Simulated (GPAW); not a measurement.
# V K ELNES/XANES of VAg3O4 (I-42m) from DFT, part 2 of 3

Aim: the dependence of the V K near-edge features of VAg3O4 (I-42m) on volume.

GPAW 26.7.0; X-ray absorption from dipole matrix elements to empty bands, plane-wave PAW LDA+U.

So far. Step 2 (Ground state of the crystal): The mesh shows a gap of 0.40 eV, so the hole is first treated in a charged cell, without the excited electron.

## (4) Spectrum with FCH, V atom 7

The holes are 5.0 Å apart. In GPAW the data set carries the hole's charge, so charge=0 means a charged cell and charge=-1 a neutral one. The excited electron is left out and a uniform background balances the charge. After the field has converged, empty bands are computed with the density fixed and the dipole matrix elements are summed.

The absorber has 4 O at 1.71 Å (tetrahedral, site symmetry -42m).

The input, xas.py:

```python
import numpy as np
from ase import Atoms
from ase.parallel import parprint, paropen
from gpaw import GPAW, PW, FermiDirac, Mixer, MixerDif, setup_paths
from gpaw.test import gen
setup_paths.insert(0, '.')
gen('V', name='fch1s', xcname='LDA', corehole=(1, 0, 1), write_xml=True)
from gpaw.mpi import world
world.barrier()

atoms = Atoms('Ag6V2O8',
    cell=[[4.9795, 0, 0],
     [0, 4.9795, 0],
     [0, 0, 9.7271]],
    scaled_positions=[[0, 0.5, 0.25],
     [0.5, 0, 0.75],
     [0.5, 0, 0.25],
     [0, 0.5, 0.75],
     [0, 0, 0.5],
     [0.5, 0.5, 0],
     [0, 0, 0],
     [0.5, 0.5, 0.5],
     [0.3008, 0.3008, 0.6003],
     [0.8008, 0.8008, 0.1003],
     [0.6992, 0.3008, 0.3997],
     [0.1992, 0.8008, 0.8997],
     [0.1992, 0.1992, 0.1003],
     [0.6992, 0.6992, 0.6003],
     [0.3008, 0.6992, 0.3997],
     [0.8008, 0.1992, 0.8997]],
    magmoms=[0.0, 0.0, 0.0, 0.0, 0.0, 0.0, 2.0, -2.0, 0.0, 0.0, 0.0, 0.0, 0.0, 0.0, 0.0, 0.0],
    pbc=True)
atoms.calc = calc = GPAW(legacy_gpaw=True, mode=PW(500, force_complex_dtype=True), xc='LDA', setups={'V': ':d,4', 6: 'fch1s:d,4'},
    kpts={'size': (3, 3, 2), 'gamma': True}, occupations=FermiDirac(0.02),
    charge=0, mixer=MixerDif(0.05, 8, 50), maxiter=150,
    convergence={'density': 0.0001, 'eigenstates': 1e-6}, txt='scf.txt')
energy = atoms.get_potential_energy() + calc.get_reference_energy()
ef = calc.get_fermi_level()
out = dict(energy=energy, fermi=ef, forces=atoms.get_forces().tolist(), magmoms=atoms.get_magnetic_moments().tolist())
parprint(f'all-electron energy {energy:.4f} eV, Fermi level {ef:.4f} eV')
ev = np.array([[calc.get_eigenvalues(k, s) for k in range(len(calc.get_ibz_k_points()))] for s in range(calc.get_number_of_spins())])
out['homo'], out['lumo'], out['counts'] = ev[ev < ef].max(), ev[ev > ef].min(), sorted(set((ev < ef).sum((0, 2)).tolist()))
out['filled'] = (ev[:, 0] < ef).sum(1).tolist()

from ase.units import Ha
from gpaw.xas import dipole_matrix_elements
nb = int(calc.get_number_of_electrons() / 2) + 156
top, nb = nb, nb + 8 + nb // 12
nscf = calc.fixed_density(kpts={'size': (3, 3, 2), 'gamma': True}, nbands=nb,
    convergence={'bands': top, 'eigenstates': 5e-3}, maxiter=60, txt='nscf.txt')
cell = atoms.cell.array
ops = [cell.T @ U.T @ np.linalg.inv(cell.T) for U in nscf.wfs.kd.symmetry.op_scc]
filled = [88, 88]  # bands filled in the ground state, by spin
E = np.arange(-6, 34, 0.1)
fwhm = np.interp(E, [4, 25], [1.01, 3.5])
Y, X, zero, highest = 0, 0, 1e9, 1e9
for spin in range(nscf.get_number_of_spins()):
    wfs = nscf.wfs
    mine = wfs.bd.get_slice()  # this rank's bands
    A = dipole_matrix_elements(wfs.setups[6])
    eps = np.zeros((wfs.kd.nibzkpts, nb))
    d = np.zeros((3, A.shape[1], wfs.kd.nibzkpts, nb), complex)
    for kpt in wfs.kpt_u:
        if kpt.s == spin and 6 in kpt.P_ani:
            eps[kpt.k, mine] = kpt.eps_n * Ha
            d[:, :, kpt.k, mine] = (kpt.weight * wfs.nspins / 2) ** 0.5 * np.inner(A, kpt.P_ani[6])
    world.sum(eps)
    world.sum(d)
    T = np.einsum('amkn,bmkn->abkn', d, d.conj()).real
    T = sum(np.einsum('ai,ijkn,bj->abkn', R, T, R) for R in ops) / len(ops)
    empty = np.ones_like(eps, bool) & (np.arange(nb) >= filled[spin])
    zero, highest = min(zero, eps[empty].min()), min(highest, eps[:, top - 1].min())
    lines = [(eps, T, empty)] if spin == 0 else lines + [(eps, T, empty)]
for eps, T, empty in lines:
    f = np.einsum('aakn->akn', T).reshape(3, -1)
    x = eps.ravel() - zero
    w = np.interp(x, E, fwhm) / 2.35482
    g = np.exp(-0.5 * ((E[:, None] - x) / w) ** 2) / (w * (2 * np.pi) ** 0.5)
    Y = Y + (f * empty.ravel()) @ g.T
    X = X + (f * ~empty.ravel()) @ g.T
out.update(E=E.round(2).tolist(), xas=Y.tolist(), xes=X.tolist(), zero=zero, valid=highest - zero, nk=len(eps), nb=nb)
for i in range(0, len(E), 10):
    parprint(f'{E[i]:7.2f}', *(f'{v:10.3e}' for v in Y[:, i]))
import json
with paropen('out.json', 'w') as f:
    json.dump(out, f)
```

The run is started by

```sh
OMP_NUM_THREADS=1 mpirun -n 4 gpaw python xas.py
```

Numbers of over 12 decimals in the logs are rounded to 6 here.

The log of the run:

```text
Input parameters:
  convergence: {density: 0.0001,
                eigenstates: 1e-06}
  kpts: {gamma: True,
         size: (3, 3, 2)}
  maxiter: 150
  mixer: {backend: pulay,
          beta: 0.05,
          method: difference,
          nmaxold: 8,
          weight: 50}
  mode: {ecut: 500.0,
         force_complex_dtype: True,
         name: pw}
  occupations: {fixmagmom: False,
                name: fermi-dirac,
                width: 0.02}
  setups: {6: fch1s:d,4,
           V: :d,4}

Initialize ...

[... PAW data sets ...]

Reference energy: -929062.318660  # eV

Spin-polarized calculation.
Initial magnetic moment: 0.000000

[... convergence settings ...]
Symmetries present (total): 8
  [... symmetry matrices ...]

18 k-points: 3 x 3 x 2 Monkhorst-Pack grid + [0.000000,0.000000,1/4]
6 k-points in the irreducible part of the Brillouin zone
       k-points in crystal coordinates                weights
   0:     0.00000000    0.00000000    0.00000000          1/18
   1:     0.00000000    0.00000000    0.50000000          1/18
   2:     0.33333333    0.00000000    0.00000000          4/18
   3:     0.33333333    0.00000000    0.50000000          4/18
   4:     0.33333333    0.33333333    0.00000000          4/18
   5:     0.33333333    0.33333333    0.50000000          4/18

Wave functions: Plane wave expansion
  Cutoff energy: 500.000 eV
  Number of coefficients (min, max): 6108, 6136
  Pulay-stress correction: 0.000000 eV/Ang^3 (de/decut=0.000000)
  Using FFTW library
  Wavefunction extrapolation:
    Improved wavefunction reuse through dual PAW basis

Occupation numbers: Fermi-Dirac:
  width: 0.0200  # eV

Eigensolver
   Davidson(niter=2)

Densities:
  Coarse grid: 27*27*54 grid
  Fine grid: 54*54*108 grid
  Total Charge: 1.000000

Density mixing:
  Method: difference
  Backend: pulay
  Linear mixing parameter: 0.05
  old densities: 8
  Width of damping distribution: 1.1
  Damping of long wavelength oscillations: 50

[... Hamiltonian set-up ...]
Number of atoms: 16
Number of atomic orbitals: 130
Number of bands in calculation: 110
Number of valence electrons: 176
Bands to converge: occupied

... initialized

Initializing position-dependent things.

Density initialized from atomic densities
Creating initial wave functions:
  110 bands from LCAO basis set

Positions:
   0 Ag     0.000000    2.489750    2.431775    ( 0.0000,  0.0000,  0.0000)
   1 Ag     2.489750    0.000000    7.295325    ( 0.0000,  0.0000,  0.0000)
   2 Ag     2.489750    0.000000    2.431775    ( 0.0000,  0.0000,  0.0000)
   3 Ag     0.000000    2.489750    7.295325    ( 0.0000,  0.0000,  0.0000)
   4 Ag     0.000000    0.000000    4.863550    ( 0.0000,  0.0000,  0.0000)
   5 Ag     2.489750    2.489750    0.000000    ( 0.0000,  0.0000,  0.0000)
   6 V      0.000000    0.000000    0.000000    ( 0.0000,  0.0000,  2.0000)
[...]
13 O      3.481666    3.481666    5.839178    ( 0.0000,  0.0000,  0.0000)
  14 O      1.497834    3.481666    3.887922    ( 0.0000,  0.0000,  0.0000)
  15 O      3.987584    0.991916    8.751472    ( 0.0000,  0.0000,  0.0000)

Unit cell:
           periodic     x           y           z      points  spacing
  1. axis:    yes    4.979500    0.000000    0.000000    27     0.1844
  2. axis:    yes    0.000000    4.979500    0.000000    27     0.1844
  3. axis:    yes    0.000000    0.000000    9.727100    54     0.1801

  Lengths:   4.979500   4.979500   9.727100
  Angles:   90.000000  90.000000  90.000000

Effective grid spacing dv^(1/3) = 0.1830

iter:   1  -211.944336                   -0.0026
iter:   2  -145.952059   -0.48  -1.00    -0.0409
iter:   3  -141.297318   -1.51  -1.24    +0.0535
iter:   4  -134.896637   -1.18  -1.30    -0.0299
iter:   5  -134.336569   -2.07  -1.51    -0.0066
iter:   6  -133.727984   -1.82  -1.57    +0.0005
iter:   7  -133.792472   -2.32  -1.92    +0.0191
[...]
1 Ag ( 0.000000,  0.000000,  0.005597)
   2 Ag ( 0.000000,  0.000000,  0.005597)
   3 Ag ( 0.000000,  0.000000,  0.005597)
   4 Ag ( 0.000000,  0.000000,  0.002257)
   5 Ag ( 0.000000,  0.000000,  0.005791)
   6 V  ( 0.000000,  0.000000, -0.082611)
   7 V  ( 0.000000,  0.000000, -0.000342)
   8 O  ( 0.000000,  0.000000,  0.001036)
   9 O  ( 0.000000,  0.000000,  0.008179)
  10 O  ( 0.000000,  0.000000,  0.001036)
  11 O  ( 0.000000,  0.000000,  0.008179)
  12 O  ( 0.000000,  0.000000,  0.008179)
  13 O  ( 0.000000,  0.000000,  0.001036)
  14 O  ( 0.000000,  0.000000,  0.001036)
  15 O  ( 0.000000,  0.000000,  0.008179)

Energy contributions relative to reference atoms: (reference = -929062.318660)

Kinetic:        +27.348109
Potential:      -58.586235
External:        +0.000000
XC:            -101.861148
Entropy (-ST):   -0.000661
Local:           -0.377270
SIC:             +0.000000
--------------------------
Free energy:   -133.477205
Extrapolated:  -133.476874

Spin contamination: 6.404830 electrons
Showing only first 2 kpts
                      Up                     Down
 Kpt  Band  Eigenvalues  Occupancy  Eigenvalues  Occupancy
  0    86      3.21066    1.00000      3.21434    1.00000
  0    87      3.55887    1.00000      3.56167    1.00000
  0    88      3.95011    0.01593      3.93062    0.04113
  0    89      4.38949    0.00000      4.28666    0.00000

  1    86      3.06892    1.00000      3.06984    1.00000
  1    87      3.52597    1.00000      3.52739    1.00000
  1    88      4.14793    0.00000      4.07362    0.00003
  1    89      4.47755    0.00000      4.32848    0.00000

Fermi level: 3.86764

Gap: 0.160 eV
Transition (v -> c):
  (s=1, k=2, n=87, [0.33, 0.00, 0.00]) -> (s=1, k=0, n=88, [0.00, 0.00, 0.00])
Direct/indirect transitions are different
Direct gap: 0.369 eV
Transition at: (s=1, k=0, n=87, [0.00, 0.00, 0.00])

Forces in eV/Ang:
  0 Ag   -0.00000    0.00000    0.22621
  1 Ag    0.00000   -0.00000   -0.22621
  2 Ag    0.00000    0.00000    0.22621
  3 Ag    0.00000    0.00000   -0.22621
  4 Ag   -0.00000    0.00000    0.00000
  5 Ag    0.00000    0.00000    0.00000
  6 V    -0.00000    0.00000    0.00000
[...]
13 O     0.48509    0.48509    0.70461
 14 O    -0.48509    0.48509   -0.70461
 15 O     0.64691   -0.64691    0.68472
Scalar-relativistic atomic LDA calculation for V (Vanadium, Z=23)
Core hole in 1s state (1s occupation: 1.0)
600 radial gridpoints.
|------------------------------------------------|
|------------------------------------------------|
[... the atom generator's iteration count ...]

Energy contributions:
-------------------------
Kinetic:     +750.608739
XC:           -36.844539
Potential:  -1459.196966
-------------------------
Total:       -745.432766

state      eigenvalue         ekin         rmax
-----------------------------------------------
1s^1.0 :  -206.473911   263.557363        0.043
2s^2.0 :   -24.503819    48.632019        0.249
2p^6.0 :   -21.271079    48.400814        0.199
3s^2.0 :    -3.276604    10.610277        0.785
3p^6.0 :    -2.317330     9.448682        0.792
3d^3.0 :    -0.719610     6.168524        0.788
4s^2.0 :    -0.480533     1.482120        2.397
4p^0.0 :    -0.308007     1.047701        2.838
-----------------------------------------------
(units: Bohr and Hartree)

Generating PAW setup
Kinetic energy of the core from tauc = 654.938161
Cutoffs:
rc(s)=2.370
rc(p)=2.420
rc(d)=2.210
rc(vbar)=2.310
rc(comp)=2.240
rc(nct)=2.420

Kinetic energy of the core states: 651.226283
Charge: 1.0
Core electrons: 9.0
Valence electrons: 13.0
Pseudo-core charge: 0.000000
Shape function alpha=1.993
Pseudo-electron charge 3.988758
state    eigenvalue         norm
--------------------------------
3s(2) :    -3.276604     0.174624
4s(2) :    -0.480533     1.042241
3p(6) :    -2.317330     0.114792
4p(0) :    -0.308007     0.997174
3d(3) :    -0.719610     0.288758
*d    :     0.280390
--------------------------------

Diagonalizing with gridspacing h=0.050

state   all-electron     PAW
-------------------------------
3s:      -3.276604    -3.276952
3p:      -2.317330    -2.318136
3d:      -0.719610    -0.720213
*f:                   -0.024991
-------------------------------
all-electron energy -929195.7955 eV, Fermi level 3.8676 eV
  -6.00  8.126e-59  8.126e-59  2.917e-61
  -5.00  1.094e-44  1.094e-44  9.582e-47
  -4.00  6.787e-33  6.787e-33  1.375e-34
  -3.00  1.969e-23  1.969e-23  8.610e-25
  -2.00  2.785e-16  2.785e-16  2.354e-17
  -1.00  2.221e-11  2.221e-11  2.855e-12
  -0.00  1.639e-08  1.639e-08  2.441e-09
[...]
31.00  8.684e-07  8.684e-07  6.127e-07
  32.00  7.555e-07  7.555e-07  5.387e-07
  33.00  7.154e-07  7.154e-07  5.465e-07
[key lines of the parts left out:]
Converged after 20 iterations.
Dipole moment: (-0.000000, -0.000000, -0.000000) |e|*Ang
```

The job ended after 2.5 min (4 MPI ranks of Intel Xeon Platinum 8488C (Sapphire Rapids), shared host; peak memory 0.57 GiB; 9.8 min of CPU time).

The V K spectrum, V atom 7, full core hole (charged cell) (energy from the lowest empty level; intensity scaled to a mean of 1 over the first 20 eV; polarised curves are means over the symmetry-equivalent atoms):

```tsv
E (eV)	isotropic	ε ⊥ c	ε ∥ c
-2.00	0.00	0.00	0.00
-1.25	0.00	0.00	0.00
-0.50	0.00	0.00	0.00
0.25	0.07	0.10	0.02
1.00	0.69	0.78	0.51
1.75	2.74	2.71	2.81
2.50	2.79	2.72	2.94
3.25	0.92	0.82	1.10
4.00	0.48	0.52	0.40
4.75	0.36	0.40	0.26
5.50	0.16	0.15	0.18
6.25	0.13	0.12	0.16
7.00	0.13	0.12	0.14
7.75	0.11	0.11	0.10
8.50	0.12	0.11	0.15
9.25	0.19	0.19	0.18
10.00	0.29	0.30	0.26
10.75	0.37	0.36	0.38
11.50	0.46	0.46	0.44
12.25	0.78	0.78	0.79
13.00	1.44	1.30	1.72
13.75	2.12	1.89	2.60
14.50	2.41	2.31	2.60
15.25	2.20	2.29	2.02
16.00	1.82	1.94	1.59
16.75	1.47	1.53	1.34
17.50	1.16	1.20	1.09
18.25	1.01	1.06	0.91
19.00	1.10	1.17	0.97
19.75	1.35	1.42	1.23
20.50	1.61	1.65	1.51
21.25	1.79	1.82	1.74
22.00	1.94	1.93	1.97
22.75	2.11	2.02	2.29
23.50	2.32	2.15	2.67
24.25	2.54	2.32	2.97
25.00	2.70	2.50	3.10
25.75	2.78	2.65	3.04
26.50	2.77	2.72	2.86
27.25	2.68	2.71	2.62
28.00	2.53	2.63	2.34
28.75	2.35	2.51	2.04
29.50	2.15	2.34	1.77
30.25	1.92	2.12	1.52
31.00	1.69	1.87	1.32
31.75	1.51	1.67	1.18
```

Main maxima below 30 eV (height): 2.1 eV (3.39), 14.5 eV (2.41) and 26.0 eV (2.79). A K edge sees empty p states, which here mix into the lowest empty bands, so that weight starts at the zero.

The hole costs E(hole) − E(ground) = 5443.77 eV, and the lowest empty level of the hole cell on the spectrum's mesh lies at 3.93 eV, which puts the zero at 5447.70 eV. The tabulated edge of the element is 5465 eV. The functional and the charged cell's background leave an error in such absolute values: in the free atom LDA prices this hole 14.0 eV below PBE (computed apart), and PBE is itself good to a few eV.

## (5) Cell without a hole, the energy reference

The cell changes for the next run, so it gets a reference energy of its own.

The cell differs from the one that the last finished run ended in (a 4.979 → 4.929 Å, b 4.979 → 4.929 Å, c 9.727 → 9.629 Å).

The input, scf.py:

```python
import numpy as np
from ase import Atoms
from ase.parallel import parprint, paropen
from gpaw import GPAW, PW, FermiDirac, Mixer, MixerDif, setup_paths
from gpaw.test import gen
setup_paths.insert(0, '.')
gen('V', name='nch1s', xcname='LDA', corehole=(1, 0, 0), write_xml=True)
from gpaw.mpi import world
world.barrier()

atoms = Atoms('Ag6V2O8',
    cell=[[4.92919858, 0, 0],
     [0, 4.92919858, 0],
     [0, 0, 9.62883975]],
    scaled_positions=[[0, 0.5, 0.25],
     [0.5, 0, 0.75],
     [0.5, 0, 0.25],
     [0, 0.5, 0.75],
     [0, 0, 0.5],
     [0.5, 0.5, 0],
     [0, 0, 0],
     [0.5, 0.5, 0.5],
     [0.3008, 0.3008, 0.6003],
     [0.8008, 0.8008, 0.1003],
     [0.6992, 0.3008, 0.3997],
     [0.1992, 0.8008, 0.8997],
     [0.1992, 0.1992, 0.1003],
     [0.6992, 0.6992, 0.6003],
     [0.3008, 0.6992, 0.3997],
     [0.8008, 0.1992, 0.8997]],
    magmoms=[0.0, 0.0, 0.0, 0.0, 0.0, 0.0, 2.0, -2.0, 0.0, 0.0, 0.0, 0.0, 0.0, 0.0, 0.0, 0.0],
    pbc=True)
atoms.calc = calc = GPAW(legacy_gpaw=True, mode=PW(500, force_complex_dtype=True), xc='LDA', setups={'V': ':d,4', 6: 'nch1s:d,4'},
    kpts={'size': (3, 3, 2), 'gamma': True}, occupations=FermiDirac(0.02),
    charge=0, mixer=MixerDif(0.05, 8, 50), maxiter=150,
    convergence={'density': 0.0001, 'eigenstates': 1e-6}, txt='scf.txt')
energy = atoms.get_potential_energy() + calc.get_reference_energy()
ef = calc.get_fermi_level()
out = dict(energy=energy, fermi=ef, forces=atoms.get_forces().tolist(), magmoms=atoms.get_magnetic_moments().tolist())
parprint(f'all-electron energy {energy:.4f} eV, Fermi level {ef:.4f} eV')
ev = np.array([[calc.get_eigenvalues(k, s) for k in range(len(calc.get_ibz_k_points()))] for s in range(calc.get_number_of_spins())])
out['homo'], out['lumo'], out['counts'] = ev[ev < ef].max(), ev[ev > ef].min(), sorted(set((ev < ef).sum((0, 2)).tolist()))
out['filled'] = (ev[:, 0] < ef).sum(1).tolist()
import json
with paropen('out.json', 'w') as f:
    json.dump(out, f)
```

The run is started by

```sh
OMP_NUM_THREADS=1 mpirun -n 4 gpaw python scf.py
```

The log of the run:

```text
Input parameters:
  convergence: {density: 0.0001,
                eigenstates: 1e-06}
  kpts: {gamma: True,
         size: (3, 3, 2)}
  maxiter: 150
  mixer: {backend: pulay,
          beta: 0.05,
          method: difference,
          nmaxold: 8,
          weight: 50}
  mode: {ecut: 500.0,
         force_complex_dtype: True,
         name: pw}
  occupations: {fixmagmom: False,
                name: fermi-dirac,
[...]
4s(2) :    -0.178072     1.003464
3p(6) :    -1.615533     0.171625
4p(0) :    -0.056085     0.989693
3d(3) :    -0.197746     0.439587
*d    :     0.802254
--------------------------------

Diagonalizing with gridspacing h=0.050

state   all-electron     PAW
-------------------------------
3s:      -2.565793    -2.566150
3p:      -1.615533    -1.616425
3d:      -0.197746    -0.198316
*f:                    0.067119
-------------------------------
all-electron energy -934639.6545 eV, Fermi level 4.1965 eV
[key lines of the parts left out:]
Converged after 16 iterations.
Dipole moment: (-0.000000, -0.000000, 0.000000) |e|*Ang
Free energy:    -93.992760
Fermi level: 4.19646
```

Run time: 58 s. Hardware: 4 MPI ranks; peak memory 0.37 GiB.

Reference energy: -934639.654 eV with the cores included.

## (6) Spectrum with FCH, V atom 7

Shorter bonds are expected to push antibonding states and scattering resonances up, and longer ones down; the cell is scaled to test that.

Changed against the first core-hole run: volume scale from 1 to 0.97.

xas.py: that of step 4 with these lines changed.

```diff
@@ -11,5 +11,5 @@
 atoms = Atoms('Ag6V2O8',
-    cell=[[4.9795, 0, 0],
-     [0, 4.9795, 0],
-     [0, 0, 9.7271]],
+    cell=[[4.92919858, 0, 0],
+     [0, 4.92919858, 0],
+     [0, 0, 9.62883975]],
     scaled_positions=[[0, 0.5, 0.25],
@@ -46,3 +46,3 @@
 from gpaw.xas import dipole_matrix_elements
-nb = int(calc.get_number_of_electrons() / 2) + 156
+nb = int(calc.get_number_of_electrons() / 2) + 152
 top, nb = nb, nb + 8 + nb // 12
```

The run is started by

```sh
OMP_NUM_THREADS=1 mpirun -n 4 gpaw python xas.py
```

The log of the run:

```text
Input parameters:
  convergence: {density: 0.0001,
                eigenstates: 1e-06}
  kpts: {gamma: True,
         size: (3, 3, 2)}
  maxiter: 150
  mixer: {backend: pulay,
          beta: 0.05,
          method: difference,
          nmaxold: 8,
          weight: 50}
  mode: {ecut: 500.0,
         force_complex_dtype: True,
         name: pw}
  occupations: {fixmagmom: False,
                name: fermi-dirac,
[...]
3s:      -3.276604    -3.276952
3p:      -2.317330    -2.318136
3d:      -0.719610    -0.720213
*f:                   -0.024991
-------------------------------
all-electron energy -929196.3547 eV, Fermi level 4.2174 eV
  -6.00  9.526e-60  9.526e-60  1.474e-61
  -5.00  1.802e-45  1.802e-45  5.214e-47
  -4.00  1.579e-33  1.579e-33  8.153e-35
  -3.00  6.501e-24  6.501e-24  5.562e-25
[...]
32.00  8.021e-07  8.021e-07  5.635e-07
  33.00  7.209e-07  7.209e-07  5.204e-07
[key lines of the parts left out:]
Converged after 21 iterations.
Dipole moment: (-0.000000, -0.000000, -0.000000) |e|*Ang
Free energy:   -134.036557
Fermi level: 4.21738
```

Run time: 2.4 min. Hardware: 4 MPI ranks; peak memory 0.55 GiB.

```tsv
E (eV)	first run	this run
-2.0	0.00	0.00
-1.0	0.00	0.00
0.0	0.03	0.02
1.0	0.69	0.59
2.0	3.31	3.35
3.0	1.39	1.79
4.0	0.48	0.52
5.0	0.28	0.32
6.0	0.13	0.13
7.0	0.13	0.13
8.0	0.11	0.11
9.0	0.16	0.14
10.0	0.29	0.26
11.0	0.39	0.37
12.0	0.63	0.53
13.0	1.44	1.19
14.0	2.28	2.08
15.0	2.31	2.32
16.0	1.82	1.92
17.0	1.36	1.47
18.0	1.04	1.10
19.0	1.10	1.05
20.0	1.44	1.33
21.0	1.74	1.65
22.0	1.94	1.85
23.0	2.18	2.05
24.0	2.47	2.31
25.0	2.70	2.58
26.0	2.79	2.75
27.0	2.71	2.78
28.0	2.53	2.66
29.0	2.29	2.44
30.0	2.00	2.18
31.0	1.69	1.86
32.0	1.47	1.57
```

The scaled spectrum changes by 8 % r.m.s. The highest intensity below 24 eV goes from 2.1 eV (3.39) to 2.2 eV (3.64).

The photon energy of the zero moves by -0.12 eV.

(Continued in part 3 of 3.)

[Banner, clock and machine lines of the logs are left out without a mark of their own.]

[Logs are printed without paths, hosts, clocks, repeated set-up lines and the standing remarks that a program may print on its own settings, such as how far it seeks lower states.]

[Hosts, paths, dates, database ids (printed as entryN), source tags and the programs' standing remarks are cut or masked in the printed files.]

[Lists of maxima count a maximum above −3 eV only where it reaches 4 % of the highest in the window and stands out from its surroundings by 2 % of it (1.5 % where it reaches 55 %); shoulders and weaker maxima are passed over, and of the rest the first, up to two pre-edge ones and the few strongest are named.]
